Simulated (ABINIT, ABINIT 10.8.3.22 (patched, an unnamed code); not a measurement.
## CaF2 (Fluorite): G0W0 on several meshes in ABINIT

Wanted: mesh dependence and cost of G0W0 for CaF2 (Fluorite).

Program: ABINIT 10.8.3.22 (patched build). Level of theory: LDA and many-body steps on it, plane waves. Results are calculated unless marked as measured.

## Step 1: Set-up

Symmetry: Fm-3m, No. 225, cubic system. The conventional cell has a = 5.462 Å, b = 5.462 Å, c = 5.462 Å, α = 90.00°, β = 90.00°, γ = 90.00°. Nearest to Ca lie 8 F at 2.37 Å. F has 4 Ca at 2.37 Å nearest. Farther neighbours and most contacts between anions are not listed.

The cell and positions come from the Crystallography Open Database and are kept as given unless a step says otherwise.

## Step 2: Empty states on the mesh, 4×4×4 mesh, 84 bands

This step: ABINIT 10.8.3.22 (patched build); DFT, LDA, plane waves, norm-conserving pseudopotentials.

The sums over transitions need many empty states on a uniform mesh; this step solves for them.

run.abi reads:

```
acell 3*1.0 Angstrom
rprim 
  0.000000000000 2.731000000000 2.731000000000
  2.731000000000 0.000000000000 2.731000000000
  2.731000000000 2.731000000000 -0.000000000000
ntypat 2
znucl 20 9
natom 3
typat 1 2 2
xred 
  0.000000000000 0.000000000000 0.000000000000
  0.250000000000 0.250000000000 0.250000000000
  0.750000000000 0.750000000000 0.750000000000
pp_dirpath "pseudos"
pseudos "Ca.upf, F.upf"
ecut 36
ngkpt 4 4 4
nshiftk 1
shiftk 0 0 0
kptopt 1
chksymbreak 0
iscf -2
irdden 1
istwfk *1
nband 84
nbdbuf 6
tolwfr 1e-09
nstep 60
prtvol 0
indata_prefix "in"
outdata_prefix "out"
tmpdata_prefix "tmp"
```

Run with:

```console
abinit run.abi > log
```

Numbers of over 12 decimals in the logs are rounded to 6 here.

The program printed:

```text
.Version 10.8.3.22 of ABINIT. v10.8.2 released Aug 2026.

 Symmetries : space group Fm -3 m (#225); Bravais cF (face-center cubic)
[... echo of the input left out ...]
== DATASET  1 ==================================================================
-   mpi_nproc: 1, omp_nthreads: -1 (-1 if OMP is not activated)

--- !DatasetInfo
iteration_state: {dtset: 1, }
dimensions: {natom: 3, nkpt: 8, mband: 84, nsppol: 1, nspinor: 1, nspden: 1, mpw: 2874, }
cutoff_energies: {ecut:  36.0, pawecutdg:  -1.0, }
[...]
2.26670    2.27316    2.27316    2.57127    2.57127    2.57127    2.59165    2.59165
   2.59165    2.70630    2.70630    2.72428    2.84732    2.84732    2.84732    2.91800
   2.99421    2.99421    2.99421    3.14889
 prteigrs : prtvol=0 or 1, do not print more k-points.

== END DATASET(S) ==============================================================
================================================================================

 -outvars: echo values of variables after computation  --------
            nband          84
             nkpt           8
          spgroup         225
 [... the other variables as echoed above ...]

 Calculation completed.
```

It took 39 s on 1 MPI rank of Arm Neoverse V2, shared host; peak memory 0.09 GiB.

This step gave:

```yaml
gap: 6.948 eV
k_of_the_valence_top: 0.5, 0.5, 0
k_of_the_conduction_bottom: 0, 0, 0
least_direct_gap: 7.206 eV
k_points_computed: 8
lowest_point_of_the_top_converged_band_above_the_valence_top: 73.3676 eV
```

On this mesh the gap is 6.948 eV.

The density comes from a self-consistent run that is not shown.

## Step 3: Screening, 4×4×4 mesh, 38 bands, screening to 114.3 eV

The RPA dielectric matrix is built and inverted for each q.

This step: RPA screening on LDA, plane waves, norm-conserving pseudopotentials.

run.abi: that of step 2 with these lines changed.

```diff
@@ -21,10 +21,11 @@
 chksymbreak 0
-iscf -2
-irdden 1
 istwfk *1
-nband 84
-nbdbuf 6
-tolwfr 1e-09
-nstep 60
-prtvol 0
+occopt 1
+irdwfk 1
+optdriver 3
+nband 38
+ecuteps 4.2
+inclvkb 2
+awtr 1
+symchi 1
 indata_prefix "in"
```

Run with:

```console
abinit run.abi > log
```

The program printed:

```text
.Version 10.8.3.22 of ABINIT. v10.8.2 released Aug 2026.

 Symmetries : space group Fm -3 m (#225); Bravais cF (face-center cubic)
[... echo of the input left out ...]
== DATASET  1 ==================================================================
-   mpi_nproc: 1, omp_nthreads: -1 (-1 if OMP is not activated)

--- !DatasetInfo
iteration_state: {dtset: 1, }
dimensions: {natom: 3, nkpt: 8, mband: 38, nsppol: 1, nspinor: 1, nspden: 1, mpw: 2874, }
cutoff_energies: {ecut:  36.0, pawecutdg:  -1.0, }
electrons: {nelect:   2.40000000E+01, charge:   0.00000000E+00, occopt:   1.00000000E+00, tsmear:   1.00000000E-02, }

 SCREENING: Calculation of the susceptibility and dielectric matrices

 Based on a program developped by R.W. Godby, V. Olevano, G. Onida, and L. Reining.
 Incorporated in ABINIT by V. Olevano, G.-M. Rignanese, and M. Torrent.
.Using double precision arithmetic ; gwpc =  8

[... cell and pseudopotentials left out ...]
--------------------------------------------------------------------------------

 ==== K-mesh for the wavefunctions ====
 Number of points in the irreducible wedge :     8
[... list of points left out ...]
 Together with 48 symmetry operations and time-reversal symmetry
 yields    64 points in the full Brillouin Zone.

 ==== Q-mesh for the screening function ====
 Number of points in the irreducible wedge :     8
[... list of points left out ...]
 Together with 48 symmetry operations and time-reversal symmetry
 yields    64 points in the full Brillouin Zone.

 setmesh: FFT mesh size selected  =    25x   25x   25
          total number of points  =        15625

 vcoul_init : cutoff-mode = AUXILIARY_FUNCTION
 q-points for optical limit:   1
     1)      0.000010    0.000020    0.000030

- screening: taking advantage of time-reversal symmetry
- Maximum band index for partially occupied states nbvw = 12
- Remaining bands to be divided among processors   nbcw = 26
- Number of bands treated by each node ~26

 Number of electrons calculated from density =   24.0000; Expected =   24.0000
 average of density, n =  0.087301
 r_s =    1.3984
 omega_plasma =   28.5013 [eV]

 calculating chi0 at frequencies [eV] :
  1    0.000000E+00    0.000000E+00
  2    0.000000E+00    2.850135E+01

--------------------------------------------------------------------------------
  q-point number  1        q = ( 0.000000, 0.000000, 0.000000) [r.l.u.]
--------------------------------------------------------------------------------
[... chi0 elements left out ...]
 For q-point:  0.000010 0.000020 0.000030
  dielectric constant =   2.2212
  dielectric constant without local fields =   2.3798

  Average fulfillment of the sum rule on Im[epsilon] for q-point    1 :     30.26  [%]
[... wings left out ...]
  q-point number  2        q = ( 0.250000, 0.000000, 0.000000) [r.l.u.]
--------------------------------------------------------------------------------
[... chi0 elements left out ...]
  Average fulfillment of the sum rule on Im[epsilon] for q-point    2 :     47.45  [%]

 [... 6 further q-points ...]
```

Run time: 14 s. Hardware: 1 MPI rank; peak memory 0.18 GiB.

This step gave:

```yaml
eps_infinity_with_local_fields_on_this_mesh_along_the_program_s_q_direction: 2.221
the_same_without_local_fields: 2.380
plasma_frequency: 28.50 eV
plane_waves_in_the_screening_matrix: 113
```

Local fields lower ε∞ by 7 %. On a Γ-centred mesh this coarse the value itself is usually too large, while a short band sum pulls it down.

## Step 4: 4×4×4

The self-energy is evaluated for the states that the input lists, and the levels follow from it, in one-shot runs by the linearised quasiparticle equation.

This step: G0W0 on LDA, plane waves, norm-conserving pseudopotentials.

run.abi: that of step 3 with these lines changed.

```diff
@@ -24,8 +24,17 @@
 irdwfk 1
-optdriver 3
+optdriver 4
 nband 38
+gwcalctyp 0
+ecutsigx 36
+symsigma 1
+nkptgw 2
+kptgw 
+  0.5000000000 0.5000000000 0.0000000000
+  0.0000000000 0.0000000000 0.0000000000
+bdgw 
+  10 14
+  10 15
 ecuteps 4.2
-inclvkb 2
-awtr 1
-symchi 1
+irdscr 1
+ppmodel 1
 indata_prefix "in"
```

Run with:

```console
abinit run.abi > log
```

The program printed:

```text
.Version 10.8.3.22 of ABINIT. v10.8.2 released Aug 2026.

 Symmetries : space group Fm -3 m (#225); Bravais cF (face-center cubic)
[... echo of the input left out ...]
== DATASET  1 ==================================================================
-   mpi_nproc: 1, omp_nthreads: -1 (-1 if OMP is not activated)

--- !DatasetInfo
iteration_state: {dtset: 1, }
dimensions: {natom: 3, nkpt: 8, mband: 38, nsppol: 1, nspinor: 1, nspden: 1, mpw: 2874, }
cutoff_energies: {ecut:  36.0, pawecutdg:  -1.0, }
electrons: {nelect:   2.40000000E+01, charge:   0.00000000E+00, occopt:   1.00000000E+00, tsmear:   1.00000000E-02, }

 SIGMA: Calculation of the GW corrections

 Based on a program developped by R.W. Godby, V. Olevano, G. Onida, and L. Reining.
 Incorporated in ABINIT by V. Olevano, G.-M. Rignanese, and M. Torrent.
.Using double precision arithmetic ; gwpc =  8

[... cell and pseudopotentials left out ...]
--------------------------------------------------------------------------------

 ==== K-mesh for the wavefunctions ====
 Number of points in the irreducible wedge :     8
[... list of points left out ...]
 Together with 48 symmetry operations and time-reversal symmetry
 yields    64 points in the full Brillouin Zone.

 ==== Q-mesh for screening function ====
 Number of points in the irreducible wedge :     8
[... list of points left out ...]
 Together with 48 symmetry operations and time-reversal symmetry
 yields    64 points in the full Brillouin Zone.

 vcoul_init : cutoff-mode = AUXILIARY_FUNCTION
 q-points for optical limit:   1
     1)      0.000010    0.000020    0.000030
 setmesh: FFT mesh size selected  =    40x   40x   40
          total number of points  =        64000

 Number of electrons calculated from density =   24.0000; Expected =   24.0000
 average of density, n =  0.087301
 r_s =    1.3984
 omega_plasma =   28.5013 [eV]

 === KS Band Gaps ===
  >>>> For spin  1
   Minimum direct gap =   7.2058 [eV], located at k-point      :   0.0000  0.0000  0.0000
   Fundamental gap    =   6.9483 [eV], Top of valence bands at :   0.5000  0.5000  0.0000
                                       Bottom of conduction at :   0.0000  0.0000  0.0000
 SIGMA fundamental parameters:
 PLASMON POLE MODEL  1
 number of plane-waves for SigmaX                 2741
 number of plane-waves for SigmaC and W            113
 number of plane-waves for wavefunctions          2741
 number of bands                                    38
 number of independent spin polarizations            1
 number of spinorial components                      1
 number of k-points in IBZ                           8
 number of q-points in IBZ                           8
 number of symmetry operations                      48
 number of k-points in BZ                           64
 number of q-points in BZ                           64
 number of frequencies for dSigma/dE                 9
 frequency step for dSigma/dE [eV]                0.25
 number of omega for Sigma on real axis              0
 max omega for Sigma on real axis  [eV]           0.00
 zcut for avoiding poles [eV]                     0.10

 EPSILON^-1 parameters (SCR file):
 dimension of the eps^-1 matrix on file            113
 dimension of the eps^-1 matrix used               113
 number of plane-waves for wavefunctions          2741
 number of bands                                    38
 number of q-points in IBZ                           8
 number of frequencies                               2
 number of real frequencies                          1
 number of imag frequencies                          1

 matrix elements of self-energy operator (all in [eV])

 Perturbative Calculation

--- !SelfEnergy_ee
iteration_state: {dtset: 1, }
kpoint     : [   0.500,    0.500,    0.000, ]
spin       : 1
KS_gap     :    7.900
QP_gap     :   12.824
Delta_QP_KS:    4.924
data: !SigmaeeData |
     Band     E0 <VxcDFT>   SigX SigC(E0)      Z dSigC/dE  Sig(E)    E-E0       E
       10   0.379 -22.250 -29.925   5.316   0.812  -0.231 -24.165  -1.915  -1.537
       11   0.379 -22.250 -29.925   5.316   0.812  -0.231 -24.165  -1.915  -1.537
       12   0.748 -22.832 -30.578   5.402   0.812  -0.231 -24.735  -1.903  -1.155
       13   8.648 -13.450  -7.309  -2.691   0.876  -0.142 -10.428   3.021  11.669
       14  10.204 -15.967  -8.353  -3.112   0.873  -0.145 -12.037   3.930  14.134

--- !SelfEnergy_ee
iteration_state: {dtset: 1, }
kpoint     : [   0.000,    0.000,    0.000, ]
spin       : 1
KS_gap     :    7.206
QP_gap     :   11.042
Delta_QP_KS:    3.836
data: !SigmaeeData |
     Band     E0 <VxcDFT>   SigX SigC(E0)      Z dSigC/dE  Sig(E)    E-E0       E
       10   0.490 -22.410 -30.152   5.339   0.812  -0.231 -24.362  -1.952  -1.462
       11   0.490 -22.410 -30.152   5.339   0.812  -0.231 -24.362  -1.952  -1.462
       12   0.490 -22.410 -30.152   5.339   0.812  -0.231 -24.362  -1.952  -1.462
       13   7.696 -10.137  -5.238  -2.783   0.890  -0.123  -8.253   1.884   9.580
       14   9.815 -14.791  -7.132  -3.185   0.875  -0.143 -10.879   3.913  13.727
       15   9.815 -14.791  -7.132  -3.185   0.875  -0.143 -10.879   3.913  13.727

== END DATASET(S) ==============================================================
================================================================================

 -outvars: echo values of variables after computation  --------
           etotal      0.0000000000E+00
            nband          38
             nkpt           8
          spgroup         225
 [... the other variables as echoed above ...]

 Calculation completed.
```

Run time: 5.2 s. Hardware: 1 MPI rank; peak memory 0.21 GiB.

This step gave:

```
G0W0 gap on the points computed              : 10.73 eV
starting gap on the mesh                     : 6.948 eV
k of the valence top                         : 0.5, 0.5, 0
k of the conduction bottom                   : 0, 0, 0
Z at the valence top                         : 0.812
Z at the conduction bottom                   : 0.89
least direct G0W0 gap on the computed points : 11.04 eV
```

The gap on the mesh goes from 6.95 eV to 10.73 eV, a correction of +3.79 eV.

## Step 5: Empty states on the mesh, 6×6×6 mesh, 42 bands

This step: DFT, LDA, plane waves, norm-conserving pseudopotentials.

run.abi: that of step 4 with these lines changed.

```diff
@@ -16,3 +16,3 @@
 ecut 36
-ngkpt 4 4 4
+ngkpt 6 6 6
 nshiftk 1
@@ -21,20 +21,10 @@
 chksymbreak 0
+iscf -2
+irdden 1
 istwfk *1
-occopt 1
-irdwfk 1
-optdriver 4
-nband 38
-gwcalctyp 0
-ecutsigx 36
-symsigma 1
-nkptgw 2
-kptgw 
-  0.5000000000 0.5000000000 0.0000000000
-  0.0000000000 0.0000000000 0.0000000000
-bdgw 
-  10 14
-  10 15
-ecuteps 4.2
-irdscr 1
-ppmodel 1
+nband 42
+nbdbuf 4
+tolwfr 1e-09
+nstep 60
+prtvol 0
 indata_prefix "in"
```

Run with:

```console
abinit run.abi > log
```

The program printed:

```text
.Version 10.8.3.22 of ABINIT. v10.8.2 released Aug 2026.

 Symmetries : space group Fm -3 m (#225); Bravais cF (face-center cubic)
[... echo of the input left out ...]
== DATASET  1 ==================================================================
-   mpi_nproc: 1, omp_nthreads: -1 (-1 if OMP is not activated)

--- !DatasetInfo
iteration_state: {dtset: 1, }
dimensions: {natom: 3, nkpt: 16, mband: 42, nsppol: 1, nspinor: 1, nspden: 1, mpw: 2874, }
cutoff_energies: {ecut:  36.0, pawecutdg:  -1.0, }
[...]
0.95356    0.95356    0.95356    1.02255    1.02255    1.02255    1.24435    1.32130
   1.32130    1.32130    1.44455    1.44455    1.44455    1.48506    1.48506    1.56292
   1.72289    1.72586
 prteigrs : prtvol=0 or 1, do not print more k-points.

== END DATASET(S) ==============================================================
================================================================================

 -outvars: echo values of variables after computation  --------
            nband          42
             nkpt          16
          spgroup         225
 [... the other variables as echoed above ...]

 Calculation completed.
```

It took 27 s on 1 MPI rank; peak memory 0.09 GiB.

Numbers from this step:

```
gap                                                           : 6.948 eV
k of the valence top                                          : 0.5, 0.5, 0
k of the conduction bottom                                    : 0, 0, 0
least direct gap                                              : 7.206 eV
k points computed                                             : 16
lowest point of the top converged band, above the valence top : 38.17 eV
```

On this mesh the gap is 6.948 eV.

[end of part 1 of 2]

[Paths, hosts, dates, memory and timing lines, banners, echoed tables and standing remarks are left out of the program output.]

[Logs are printed without paths, hosts, clocks, repeated set-up lines and the standing remarks that a program may print on its own settings, such as how far it seeks lower states.]

[Runs of the session that timed out or met a known fault of the program may be left out.]

[Hosts, paths, dates, database ids (printed as entryN), source tags and the programs' standing remarks are cut or masked in the printed files.]

[G0W0 gaps are taken among the corrected bands and points alone; a level outside them can change the order at an edge.]

[Where the unnamed code stands beside ABINIT at settings called matched, ABINIT's density can come from a denser mesh and the files from another edition; pairs whose starting gaps differed by over 0.03 eV were left out, so agreement reads better than it is.]
